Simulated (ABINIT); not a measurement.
## A GW run on TlBr (Pm-3m) in ABINIT, with inputs changed

A base run on TlBr (Pm-3m), then changed inputs.

Program: ABINIT 10.8.3. Level of theory: PBE and many-body steps on it, plane waves. Results are calculated unless marked as measured.

Report form: the programs' logs are mostly left out.

### Step 1. The starting structure

It takes space group Pm-3m (No. 221, cubic). Conventional cell: a = 3.980 Å, b = 3.980 Å, c = 3.980 Å, α = 90.00°, β = 90.00°, γ = 90.00°. Nearest to Tl lie 8 Br at 3.45 Å. Nearest to Br lie 8 Tl at 3.45 Å. Farther neighbours and most contacts between anions are not listed.

The cell and positions come from the Crystallography Open Database and are kept as given unless a step says otherwise. Spin-orbit coupling is left out unless a step names it.

### Step 2. Screening, 4×4×4 mesh, 188 bands, screening to 190.5 eV

This step: ABINIT 10.8.3; RPA screening on PBE, plane waves, norm-conserving pseudopotentials.

The RPA dielectric matrix is built and inverted for each q.

File run.abi:

```
acell 3*1.0 Angstrom
rprim 
  3.980000000000 0.000000000000 0.000000000000
  0.000000000000 3.980000000000 0.000000000000
  0.000000000000 0.000000000000 3.980000000000
ntypat 2
znucl 81 35
natom 2
typat 1 2
xred 
  0.000000000000 0.000000000000 0.000000000000
  0.500000000000 0.500000000000 0.500000000000
pp_dirpath "pseudos"
pseudos "Tl.upf, Br.upf"
ecut 34
ngkpt 4 4 4
nshiftk 1
shiftk 0 0 0
kptopt 1
chksymbreak 0
istwfk *1
occopt 1
irdwfk 1
optdriver 3
nband 188
ecuteps 7
inclvkb 2
awtr 1
symchi 1
indata_prefix "in"
outdata_prefix "out"
tmpdata_prefix "tmp"
```

The run is started by

```sh
> OMP_NUM_THREADS=1 mpirun -n 4 abinit run.abi > log
```

Wall time 2.3 min (4 MPI ranks of Arm Neoverse V2, shared host); peak memory 1.6 GiB; 9.1 min of CPU time.

Numbers from this step:

```yaml
eps_infinity_with_local_fields_on_this_mesh_along_the_program_s_q_direction: 6.523
the_same_without_local_fields: 7.548
plasma_frequency: 28.83 eV
plane_waves_in_the_screening_matrix: 389
```

Local fields lower ε∞ by 14 %. On a Γ-centred mesh this coarse the value itself is usually too large, while a short band sum pulls it down.

### Step 3. Base

The self-energy is evaluated for the states that the input lists, and the levels follow from it, in one-shot runs by the linearised quasiparticle equation.

This step: G0W0 on PBE, plane waves, norm-conserving pseudopotentials.

run.abi, as its differences from that of step 2:

```diff
@@ -23,8 +23,17 @@
 irdwfk 1
-optdriver 3
+optdriver 4
 nband 188
+gwcalctyp 0
+ecutsigx 34
+symsigma 1
+nkptgw 2
+kptgw 
+  0.5000000000 0.0000000000 0.0000000000
+  0.0000000000 0.0000000000 0.0000000000
+bdgw 
+  17 22
+  17 21
 ecuteps 7
-inclvkb 2
-awtr 1
-symchi 1
+irdscr 1
+ppmodel 1
 indata_prefix "in"
```

Elapsed: 46 s, on 4 MPI ranks; peak memory 1.7 GiB; 3 min of CPU time.

This step gave:

- G0W0 gap on the points computed: 3.475 eV
- starting gap on the mesh: 1.862 eV
- k of the valence top: 0.5, 0, 0
- k of the conduction bottom: 0.5, 0, 0
- Z at the valence top: 0.807
- Z at the conduction bottom: 0.832
- least direct G0W0 gap on the computed points: 3.475 eV

The gap on the mesh goes from 1.86 eV to 3.48 eV, a correction of +1.61 eV.

### Step 4. Exchange cutoff

run.abi, as its differences from that of step 3:

```diff
@@ -26,3 +26,3 @@
 gwcalctyp 0
-ecutsigx 34
+ecutsigx 68
 symsigma 1
```

The job ended after 47 s (4 MPI ranks; peak memory 1.8 GiB).

Numbers from this step:

| Quantity | Value |
| --- | --- |
| G0W0 gap on the points computed | 3.475 eV |
| starting gap on the mesh | 1.862 eV |
| k of the valence top | 0.5, 0, 0 |
| k of the conduction bottom | 0.5, 0, 0 |
| Z at the valence top | 0.807 |
| Z at the conduction bottom | 0.832 |
| least direct G0W0 gap on the computed points | 3.475 eV |

### Step 5. Smaller part of the screening matrix

run.abi, as its differences from that of step 4:

```diff
@@ -26,3 +26,3 @@
 gwcalctyp 0
-ecutsigx 68
+ecutsigx 34
 symsigma 1
@@ -35,3 +35,3 @@
   17 21
-ecuteps 7
+ecuteps 3.5
 irdscr 1
```

Elapsed: 10 s, on 4 MPI ranks; peak memory 1.1 GiB.

This step gave:

| Property | Result |
| --- | --- |
| G0W0 gap on the points computed | 3.393 eV |
| starting gap on the mesh | 1.862 eV |
| k of the valence top | 0.5, 0, 0 |
| k of the conduction bottom | 0.5, 0, 0 |
| Z at the valence top | 0.809 |
| Z at the conduction bottom | 0.832 |
| least direct G0W0 gap on the computed points | 3.393 eV |

### Step 6. Fewer bands in the self-energy

run.abi, as its differences from that of step 5:

```diff
@@ -24,3 +24,3 @@
 optdriver 4
-nband 188
+nband 39
 gwcalctyp 0
@@ -35,3 +35,3 @@
   17 21
-ecuteps 3.5
+ecuteps 7
 irdscr 1
```

It took 12 s on 4 MPI ranks; peak memory 0.94 GiB.

This step gave:

* G0W0 gap on the points computed: 3.148 eV
* starting gap on the mesh: 1.862 eV
* k of the valence top: 0.5, 0, 0
* k of the conduction bottom: 0.5, 0, 0
* Z at the valence top: 0.815
* Z at the conduction bottom: 0.838
* least direct G0W0 gap on the computed points: 3.148 eV

### Step 7. Broadening of the poles

run.abi, as its differences from that of step 6:

```diff
@@ -24,3 +24,3 @@
 optdriver 4
-nband 39
+nband 188
 gwcalctyp 0
@@ -38,2 +38,3 @@
 ppmodel 1
+zcut 0.01 eV
 indata_prefix "in"
```

Wall time 46 s (4 MPI ranks); peak memory 1.7 GiB.

Numbers from this step:

```yaml
g0w0_gap_on_the_points_computed: 3.475 eV
starting_gap_on_the_mesh: 1.862 eV
k_of_the_valence_top: 0.5, 0, 0
k_of_the_conduction_bottom: 0.5, 0, 0
least_direct_g0w0_gap_on_the_computed_points: 3.475 eV
```

Against G0W0 in ABINIT (4×4×4 mesh, 188 bands, screening to 190.5 eV, Godby-Needs plasmon pole), the gap moves by +0.000 eV.

### Step 8. More bands than the file holds

run.abi, as its differences from that of step 7:

```diff
@@ -24,3 +24,3 @@
 optdriver 4
-nband 188
+nband 564
 gwcalctyp 0
@@ -38,3 +38,2 @@
 ppmodel 1
-zcut 0.01 eV
 indata_prefix "in"
```

Run time: 2 s. Hardware: 4 MPI ranks; peak memory 0.06 GiB.

The run stopped with an error after 2 s.

The program's words: Number of bands stored WFK file is less than required. WFK mband: 196, self-energy nband: 564

The fault put into this input: more bands than the file holds.

### Step 9. Side by side

Times are wall times on 4 MPI ranks of Arm Neoverse V2, shared host, good to a factor of about two. A run's time includes the screening step that it read.

```
                                 run   mesh  bands  screening cutoff (eV)  DFT gap (eV)  gap on the mesh (eV)  direct (eV)  ε∞ used     time
                                base  4×4×4    188                  190.5         1.862                 3.475        3.475     6.52    3 min
                     exchange cutoff  4×4×4    188                  190.5         1.862                 3.475        3.475     6.52  3.1 min
smaller part of the screening matrix  4×4×4    188                   95.2         1.862                 3.393        3.393     6.52  2.5 min
      fewer bands in the self-energy  4×4×4     39                  190.5         1.862                 3.148        3.148     6.52  2.5 min
             broadening of the poles  4×4×4    188                  190.5         1.862                 3.475        3.475     6.52    3 min
```

### Step 10. Results

| Item | Value |
| --- | --- |
| base | 3.475 eV |
| exchange cutoff | 3.475 eV |
| smaller part of the screening matrix | 3.393 eV |
| fewer bands in the self-energy | 3.148 eV |
| broadening of the poles | 3.475 eV |
| known limits | not at the basis limit; no spin-orbit coupling; coarse k mesh |

Exchange cutoff: no change against base (keys changed: ecutsigx). Smaller part of the screening matrix: −0.082 eV against base (keys changed: ecuteps). Fewer bands in the self-energy: −0.327 eV against base (keys changed: nband). Broadening of the poles: no change against base (keys changed: zcut). Bands and cutoff are finite, so the gap is not at the basis limit. The miss can reach some tenths of an eV and take either sign; the mesh is an error of its own. In the G0W0 runs levels were corrected at 2 k points alone, so a gap called «on the mesh» is the least over those, and an edge elsewhere would be missed. The 4×4×4 mesh is coarse for this cell, which bears on the long-range parts of exchange and screening. Where an edge is built on 6p states of lead, bismuth or thallium, scalar-relativistic gaps usually stand too wide, by a few tenths to over one eV. The many-body steps are scalar-relativistic: spin-orbit coupling is not in them.

[Paths, hosts, dates, memory and timing lines, banners, echoed tables and standing remarks are left out of the program output.]

[Logs are printed without paths, hosts, clocks, repeated set-up lines and the standing remarks that a program may print on its own settings, such as how far it seeks lower states.]

[Runs of the session that timed out or met a known fault of the program may be left out.]

[Hosts, paths, dates, database ids (printed as entryN), source tags and the programs' standing remarks are cut or masked in the printed files.]

[G0W0 gaps are taken among the corrected bands and points alone; a level outside them can change the order at an edge.]

[Where the unnamed code stands beside ABINIT at settings called matched, ABINIT's density can come from a denser mesh and the files from another edition; pairs whose starting gaps differed by over 0.03 eV were left out, so agreement reads better than it is.]
